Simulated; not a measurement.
**Tc of Pt (Fm-3m) from its phonons**

Aim: the phonon-mediated transition temperature of Pt (Fm-3m) at ambient pressure, over a range of μ*. The cell shown first is a relaxed one, from steps not shown here.

Program: an electronic-structure code. Level of theory: DFT PBE, scalar-relativistic, plane waves, PAW, in the first sound run; inputs show where later runs differ. Results are calculated unless marked as measured.

## (1) The cell after earlier relaxation steps

It takes space group Fm-3m (No. 225, cubic). Conventional cell: a = 3.971 Å, b = 3.971 Å, c = 3.971 Å, α = 90.00°, β = 90.00°, γ = 90.00°. Pt has 12 Pt at 2.81 Å nearest.

## (2) Electron–phonon run: finite displacements

The run that gives the couplings also evaluates McMillan's and Allen and Dynes's formulas and, where asked, the Eliashberg equations, over a range of μ*.

input.yaml

```yaml
crystal:
  lattice:
    - [0.0, 1.9854265019, 1.9854265019]
    - [1.9854265019, 0.0, 1.9854265019]
    - [1.9854265019, 1.9854265019, 0.0]
  atoms:
    - { symbol: Pt, position: [0.0, 0.0, 0.0] }
kpoints:
  mp_grid: { grid: [9, 9, 9] }
hamiltonian:
  xc: pbe
scf:
  occupations: { method: methfessel_paxton, width: 0.2 }
output:
  eigenvalues: true
phonons:
  method: fd
  supercell: [3, 3, 3]
  temperatures: { t_max: 1000, t_step: 50 }
  qpath:
    path:
      - [[0.0, 0.0, 0.0], [0.5, 0.0, 0.5], [0.625, 0.25, 0.625]]
      - [[0.375, 0.375, 0.75], [0.0, 0.0, 0.0], [0.5, 0.5, 0.5], [0.5, 0.25, 0.75], [0.5, 0.0, 0.5]]
    npoints: 10
  electrical_resistivity:
    mesh: [16, 16, 16]
    temperatures: [20.0, 50.0, 80.0, 100.0, 150.0, 200.0, 273.0, 300.0, 400.0, 500.0, 600.0, 800.0]
  superconductivity: { mesh: [16, 16, 16], eliashberg_equations: false }
```

Launch:

```bash
> dft run input.yaml --threads 4 --pin off --max-ram 10240MiB --backend cpu --events-out ev --progress --plain --runs-dir out
```

Numbers of over 12 decimals in the logs are rounded to 6 here.

Log:

```text
Engine: dft, aarch64-unknown-linux-gnu
Pseudopotentials: kind: paw
Pseudopotential: Pt, paw, valence charge 18, recommended cutoff 420 eV (normal), Pt.paw
Functional definition: PBE
  parameter kappa = 0.804
  parameter beta = 0.066725
  exchange = pbe_x(kappa = kappa, mu = beta*pi^2/3)
  correlation = pbe_c(beta = beta)
Crystal: 27 atoms, lattice volume = 422.625 Å³
Basis set: ecut = 420 eV, 8363 PW (Γ), exchange–correlation on 120×120×120 points (8 copies of the dense FFT grid, shifted against one another)
Bands: 351, of which v1, the nominal top of the filled ones, is band 243 counted from 1 (242 counted from 0)
Symmetry: 1296 space group operations
k-points: 4 of 27
Non-local potential: Pt, projectors of the file, l = 0: 3, l = 1: 2, l = 2: 2, l = 3: 1
PAW form: soft (Blöchl's): semilocal exchange-correlation on the pseudo side does not see the compensation charge
PAW one-centre angular grid: Pt, 590 points (default); XC on 64 Gauss nodes
Initial density: handed on by an earlier stage of this run
Initial wavefunctions: those handed on with the density
Functional: x = pbe(κ = 0.804, μ = 0.219515), c = pbe(β = 0.066725)
SCF iter   1: F=—  HF=-338122.142279 eV  |F-HF|=—  |Δ(HF+E_count)|=         —  Δρ=6.62e-8  dr2=2.01e-11  ethr=1.00e-12  ⟨swp⟩=3.0  Hψ=3334  notcnv=0
preconditioner: auto → Kerker (q_TF=auto, 2.793 Å⁻¹)  [metal: Δε(μ)=0.067 eV  Ē_g=13.749 eV  σ=0.200 eV  W_gap=0.27  n_scr=168 (ndim 8)  ℏωp=29.7 eV  f_vac=0.000  D(μ)=44.17/eV (n_scr^D=560)]
SCF iter   2: F=-338122.142279 eV  HF=-338122.142279 eV  |F-HF|=1.16e-10  |Δ(HF+E_count)|=    0.00e0  S|Δr|=    0.00e0  Δρ=3.63e-8  dr2=6.00e-12  ethr=1.00e-12  ⟨swp⟩=2.0  Hψ=2411  notcnv=0
SCF 1 converged in 2 iterations: F = -338122.142279 eV  dr2 = 6.00e-12
  greatest PAW one-centre occupation: 1.000 electrons in one spin orbital (limit 2), on the Pt atom at site 26 (counted from 0), in its partial waves of l = 0
Symmetry: 8 space group operations
k-points: 6 of 27 (time reversal used)
iter 1 solved again at ethr=5.27e-9 eV; its pass at ethr=3.10e-3 eV (dr2=2.56e-5 eV) is discarded
SCF iter   1: F=—  HF=-338122.142252 eV  |F-HF|=—  |Δ(HF+E_count)|=         —  Δρ=7.95e-5  dr2=8.19e-6  ethr=5.27e-9  ⟨swp⟩=3.0  Hψ=7614  notcnv=0  defer=7
SCF iter   2: F=—  HF=-338122.142243 eV  |F-HF|=—  |Δ(HF+E_count)|=   8.46e-6  S|Δr|=    0.00e0  Δρ=4.43e-5  dr2=2.81e-6  ethr=1.69e-9  ⟨swp⟩=1.2  Hψ=1570  notcnv=0  defer=7
SCF iter   3: F=—  HF=-338122.142243 eV  |F-HF|=—  |Δ(HF+E_count)|=   4.46e-7  S|Δr|=    0.00e0  Δρ=2.94e-6  dr2=2.31e-8  ethr=5.79e-10  ⟨swp⟩=2.0  Hψ=2511  notcnv=0  defer=7
SCF iter   4: F=—  HF=-338122.142243 eV  |F-HF|=—  |Δ(HF+E_count)|=   2.74e-9  S|Δr|=    0.00e0  Δρ=6.63e-7  dr2=1.72e-9  ethr=4.76e-12  ⟨swp⟩=2.0  Hψ=2835  notcnv=0  defer=7
SCF iter   5: F=—  HF=-338122.142243 eV  |F-HF|=—  |Δ(HF+E_count)|=  5.82e-11  S|Δr|=    0.00e0  Δρ=1.50e-7  dr2=1.56e-10  ethr=1.00e-12  ⟨swp⟩=1.0  Hψ=1569  notcnv=0  defer=7
SCF iter   6: F=—  HF=-338122.142243 eV  |F-HF|=—  |Δ(HF+E_count)|=  5.82e-11  S|Δr|=    0.00e0  Δρ=4.36e-8  dr2=1.91e-11  ethr=1.00e-12  ⟨swp⟩=1.0  Hψ=1569  notcnv=0  defer=7
SCF iter   7: F=-338122.142243 eV  HF=-338122.142243 eV  |F-HF|=0.00e0  |Δ(HF+E_count)|=    0.00e0  S|Δr|=    0.00e0  Δρ=1.51e-8  dr2=1.27e-12  ethr=1.00e-12  ⟨swp⟩=4.0  Hψ=5940  notcnv=0
SCF 2 converged in 7 iterations: F = -338122.142243 eV  dr2 = 1.27e-12
  greatest PAW one-centre occupation: 1.000 electrons in one spin orbital (limit 2), on the Pt atom at site 21 (counted from 0), in its partial waves of l = 0
Crystal: 1 atoms, lattice volume = 15.653 Å³
Basis set: ecut = 420 eV, 331 PW (Γ), exchange–correlation on 40×40×40 points (8 copies of the dense FFT grid, shifted against one another)
Bands: 13, of which v1, the nominal top of the filled ones, is band 9 counted from 1 (8 counted from 0)
Symmetry: 48 space group operations
k-points: 35 of 729
Initial density: superposition of atomic densities (neutral atoms: chi_scale 0, normalization atom), corrected by the library's trained network
Initial wavefunctions: pseudopotential atomic-orbital guess
SCF iter   1: F=—  HF=-12523.041617 eV  |F-HF|=—  |Δ(HF+E_count)|=         —  Δρ=4.04e-3  dr2=4.15e-4  ethr=1.77e-3  ⟨swp⟩=4.9  Hψ=2265  notcnv=0
preconditioner: auto → none  [metal: Δε(μ)=0.070 eV  Ē_g=13.791 eV  σ=0.200 eV  W_gap=0.28  n_scr=8 (ndim 8)  ℏωp=29.7 eV  f_vac=0.000  D(μ)=1.64/eV (n_scr^D=14)  sad-step TF]
SCF iter   2: F=—  HF=-12523.042149 eV  |F-HF|=—  |Δ(HF+E_count)|=   5.31e-4  S|Δr|=    0.00e0  Δρ=2.22e-3  dr2=1.34e-4  ethr=2.31e-6  ⟨swp⟩=2.3  Hψ=916  notcnv=0
SCF iter   3: F=—  HF=-12523.042307 eV  |F-HF|=—  |Δ(HF+E_count)|=   1.59e-4  S|Δr|=    0.00e0  Δρ=1.78e-4  dr2=3.07e-6  ethr=7.43e-7  ⟨swp⟩=2.1  Hψ=606  notcnv=0
SCF iter   4: F=—  HF=-12523.042302 eV  |F-HF|=—  |Δ(HF+E_count)|=   5.80e-6  S|Δr|=    0.00e0  Δρ=7.03e-5  dr2=2.26e-7  ethr=1.71e-8  ⟨swp⟩=2.1  Hψ=621  notcnv=0
SCF iter   5: F=—  HF=-12523.042307 eV  |F-HF|=—  |Δ(HF+E_count)|=   5.02e-6  S|Δr|=    0.00e0  Δρ=2.84e-5  dr2=8.47e-8  ethr=1.26e-9  ⟨swp⟩=2.0  Hψ=776  notcnv=0
SCF iter   6: F=—  HF=-12523.042307 eV  |F-HF|=—  |Δ(HF+E_count)|=   1.05e-8  S|Δr|=    0.00e0  Δρ=3.26e-6  dr2=8.40e-10  ethr=4.71e-10  ⟨swp⟩=2.7  Hψ=656  notcnv=0
SCF iter   7: F=-12523.042307 eV  HF=-12523.042307 eV  |F-HF|=0.00e0  |Δ(HF+E_count)|=  1.47e-10  S|Δr|=    0.00e0  Δρ=4.12e-7  dr2=7.96e-12  ethr=1.00e-12  ⟨swp⟩=3.0  Hψ=1176  notcnv=0
SCF 3 converged in 7 iterations: F = -12523.042307 eV  dr2 = 7.96e-12
  greatest PAW one-centre occupation: 1.000 electrons in one spin orbital (limit 2), on the Pt atom at site 0 (counted from 0), in its partial waves of l = 0
NSCF: frozen V_eff on 35 k-points
NSCF: frozen V_eff on 72 k-points
[...]
SCF converged after 2 iterations
Stability not checked: this state was not tested for a lower state beside it, because cold or Methfessel-Paxton smearing, or corrected tetrahedra, fill the levels in a way that the test cannot read (fill_not_monotonic; see scf.lower_state_search)
Free energy (F): -338122.142279 eV
Harris-Foulkes:  -338122.142279 eV  (|F-HF|=1.16e-10)
Internal energy: -338122.142711 eV  (E = F + TS)
E sigma→0 (E₀):  -338122.142387 eV
Entropy (-TS):   0.000432 eV (0.016 meV/atom)
Fermi energy:    22.279751 eV
--- Per-component energies (eV) ---
  E_band       = -3931.010240
  E_kinetic    = 17198.608361
  E_local      = -40777.327923  (includes V_loc(G=0)·N_el)
  E_nonlocal   = 5394.535010
  E_hartree    = 15103.355623
  E_xc         = -7063.092121
  E_vxc        = -8170.054656  (∫ρ·V_xc dr)
  E_paw        = -255255.016617  (= ΣΔE_a)
[...]
zero-point energy: 0.022486 eV/cell   skipped modes (ω ≤ 0): 3   left out of the sums: 5.08e-5 of the cell's modes: C_V's classical limit lies that fraction below 3 k_B per atom; for a crystal, a wire or a layer, F and S can be off by more, and a phonons.interpolated_qmesh denser along its periods is the remedy for the sampling
--- Electrical resistivity: potentials and phonons of a 3×3×3 supercell ---
  scattering by harmonic phonons alone, with no dipole-dipole term; scattering by other electrons, impurities, surfaces and spin disorder is left out, and so is spin–orbit coupling
  the resistivity is that of a variational response, whose dependence on the energy is improved iteratively
  at the Fermi level of each mesh (of a tensor a third of its trace):
           mesh   spin    states/(eV spin)  plasma energy (eV)         λ      λ_tr    ħω_log (meV)
       16×16×16                     1.0352              8.2866    0.5276    0.6000          10.512
          8×8×8                     0.8246              8.0116    0.4562    0.5748          11.142
          4×4×4                     1.1295              6.8916    0.1511    0.4111          11.856
  resistivity on the deck's mesh, µΩ·cm:
     T (K)       trace/3  mesh converged            xx            yy            zz    lowest order   relaxation time
     20.00     4.1714e-2              no     4.1714e-2     4.1714e-2     4.1714e-2       8.0053e-2         4.3118e-2
     50.00     8.1331e-1              no     8.1331e-1     8.1331e-1     8.1331e-1       9.9183e-1         7.7820e-1
     80.00      1.9772e0              no      1.9772e0      1.9772e0      1.9772e0        2.1940e0          1.8918e0
    100.00      2.7424e0              no      2.7424e0      2.7424e0      2.7424e0        2.9875e0          2.6295e0
    150.00      4.5619e0              no      4.5619e0      4.5619e0      4.5619e0        4.9065e0          4.3869e0
    200.00      6.2942e0              no      6.2942e0      6.2942e0      6.2942e0        6.7611e0          6.0602e0
    273.00      8.7232e0              no      8.7232e0      8.7232e0      8.7232e0        9.3970e0          8.4059e0
    300.00      9.5965e0              no      9.5965e0      9.5965e0      9.5965e0        1.0356e1          9.2494e0
    400.00      1.2726e1              no      1.2726e1      1.2726e1      1.2726e1        1.3846e1          1.2274e1
    500.00      1.5686e1              no      1.5686e1      1.5686e1      1.5686e1        1.7251e1          1.5142e1
    600.00      1.8462e1              no      1.8462e1      1.8462e1      1.8462e1        2.0568e1          1.7843e1
    800.00      2.3353e1              no      2.3353e1      2.3353e1      2.3353e1        2.6924e1          2.2657e1
  mean free path at 20 K (of a tensor a third of its trace): 1866 nm by what each carries, 928 by the Fermi surface alone
  Hall coefficient in a weak field at 20 K (a third of the trace): -2.713e-11 m³/C (as a tensor it moves by 26.4 % between the two finest meshes); by each state's relaxation time: -2.207e-11 m³/C; by a constant relaxation time: -7.142e-11 m³/C
  mean free path at 50 K (of a tensor a third of its trace): 78.2 nm by what each carries, 47.6 by the Fermi surface alone
  Hall coefficient in a weak field at 50 K (a third of the trace): -2.575e-11 m³/C (as a tensor it moves by 20.4 % between the two finest meshes); by each state's relaxation time: -2.182e-11 m³/C; by a constant relaxation time: -7.145e-11 m³/C
  mean free path at 80 K (of a tensor a third of its trace): 29.4 nm by what each carries, 19.6 by the Fermi surface alone
  Hall coefficient in a weak field at 80 K (a third of the trace): -1.894e-11 m³/C (as a tensor it moves by 41.5 % between the two finest meshes); by each state's relaxation time: (none: it, or that of a finer mesh, parts from a neighbouring mesh's by over half of the finer one's); by a constant relaxation time: -7.150e-11 m³/C
  mean free path at 100 K (of a tensor a third of its trace): 20.7 nm by what each carries, 14.1 by the Fermi surface alone
  mean free path at 150 K (of a tensor a third of its trace): 12.2 nm by what each carries, 8.49 by the Fermi surface alone
  mean free path at 200 K (of a tensor a third of its trace): 8.81 nm by what each carries, 6.15 by the Fermi surface alone
  mean free path at 273 K (of a tensor a third of its trace): 6.40 nm by what each carries, 4.44 by the Fermi surface alone
  mean free path at 300 K (of a tensor a third of its trace): 5.84 nm by what each carries, 4.03 by the Fermi surface alone
  mean free path at 400 K (of a tensor a third of its trace): 4.50 nm by what each carries, 3.04 by the Fermi surface alone
  mean free path at 500 K (of a tensor a third of its trace): 3.77 nm by what each carries, 2.47 by the Fermi surface alone
  mean free path at 600 K (of a tensor a third of its trace): 3.34 nm by what each carries, 2.10 by the Fermi surface alone
  mean free path at 800 K (of a tensor a third of its trace): 3.06 nm by what each carries, 1.66 by the Fermi surface alone
  the resistivity times a path that all electrons share, by the Fermi surface of the deck's mesh alone (a third of the trace): 3.872e-16 Ω·m²
  not converged in the mesh (λ; λ_tr; the resistivity at 20 K by 22.74 %; the resistivity at 50 K by 3.79 %; the resistivity at 80 K by 4.77 %; the resistivity at 100 K by 7.12 %; the resistivity at 150 K by 9.55 %; the resistivity at 200 K by 9.72 %; the resistivity at 273 K by 9.45 %; the resistivity at 300 K by 9.45 %; the resistivity at 400 K by 10.21 %; the resistivity at 500 K by 11.43 %; the resistivity at 600 [...]
  vibrations of 27 cells: unjudged by the run; compare a larger repeat
  the changes of the potential over all sites missed a rigid shift's by 0.00 % (the site terms' by 0.07 %)
  at the force constants' own smearing the fine mesh and the k-points of their solves give squared frequencies that differ by 13.3 % of the larger at the most, at (0, 0.3333, -0.3333)
--- Superconductivity: potentials and phonons of a 3×3×3 supercell ---
  pairing by harmonic phonons, in the closed forms alone; spin fluctuations are left out, and so is spin–orbit coupling
           mesh         λ    ħω_log (meV)  μ* declared at (meV)
       16×16×16    0.5276          10.512               12.004
          8×8×8    0.4562          11.142               12.549
          4×4×4    0.1511          11.856               12.932
  λ by the species' shares of the modes' patterns: Pt 0.5276
  transition temperature on the deck's mesh (K), isotropic and anisotropic, restricted to the Fermi surface (FSR) and over the full bandwidth (FBW), and the last with the density of states resolved in a narrower window:
        μ*   McMillan   Allen–Dynes      iso. FSR      iso. FBW    aniso. FSR    aniso. FBW  narrow window
      0.08      2.344         2.405             -             -             -             -              -
      0.10      1.820         1.862             -             -             -             -              -
      0.12      1.362         1.391             -             -             -             -              -
      0.13      1.159         1.183             -             -             -             -              -
      0.14      0.974         0.993             -             -             -             -              -
      0.16      0.659         0.671             -             -             -             -              -
      0.20      0.237         0.241             -             -             -             -              -
  not judged without the Eliashberg equations: between neighbouring meshes, the two finest first, λ moves by 13.54 % and 66.88 %
  vibrations of 27 cells: unjudged by the run; compare a larger repeat
  the changes of the potential over all sites missed a rigid shift's by 0.00 % (the site terms' by 0.07 %)
  at the force constants' own smearing the fine mesh and the k-points of their solves give squared frequencies that differ by 13.3 % of the larger at the most, at (0, 0.3333, -0.3333)
```

The job ended after 81 s (4 threads of Arm Neoverse V2, shared host; peak memory 3.3 GiB).

This step gave:

* volume per atom: 15.65 Å³
* metallic on mesh: yes
* gap on the k-mesh: 0 eV
* zero point energy: 0.02249 eV/cell
* share of imaginary modes in the plain interpolation between solved wavevectors: 0
* highest frequency, solved or plainly interpolated: 183.5 cm⁻¹
* Debye temperature (second moment): 234 K
* resistivity at 300 K: 9.597 μΩ cm
* coupling constant λ: 0.5276
* density of states at the Fermi level: 1.035 states/eV a spin and cell
* log mean phonon energy ħω_log: 10.51 meV
* transport coupling constant λ_tr: 0.6, 0.6, 0.6 (xx, yy, zz)
* Drude plasma energy: 8.287, 8.287, 8.287 eV (xx, yy, zz)
* resistivity times mean free path: 3.872, 3.872, 3.872 × 10⁻¹⁶ Ω m² (xx, yy, zz)
* second-moment phonon energy ħω₂: 12.00 meV
* coupling λ by branch: 0.295, 0.17, 0.062 (branches by rank of frequency)

Transition temperatures:

| μ* | McMillan Tc (K) | Allen–Dynes Tc (K) |
| --- | --- | --- |
| 0.08 | 2.34 | 2.4 |
| 0.1 | 1.82 | 1.86 |
| 0.12 | 1.36 | 1.39 |
| 0.13 | 1.16 | 1.18 |
| 0.14 | 0.974 | 0.993 |
| 0.16 | 0.659 | 0.671 |
| 0.2 | 0.237 | 0.241 |

(Part 1 of 2 ends here.)

[Logs are printed without paths, hosts, clocks, repeated set-up lines and the standing remarks that a program may print on its own settings, such as how far it seeks lower states.]

[Hosts, paths, dates, database ids (printed as entryN), source tags and the programs' standing remarks are cut or masked in the printed files.]
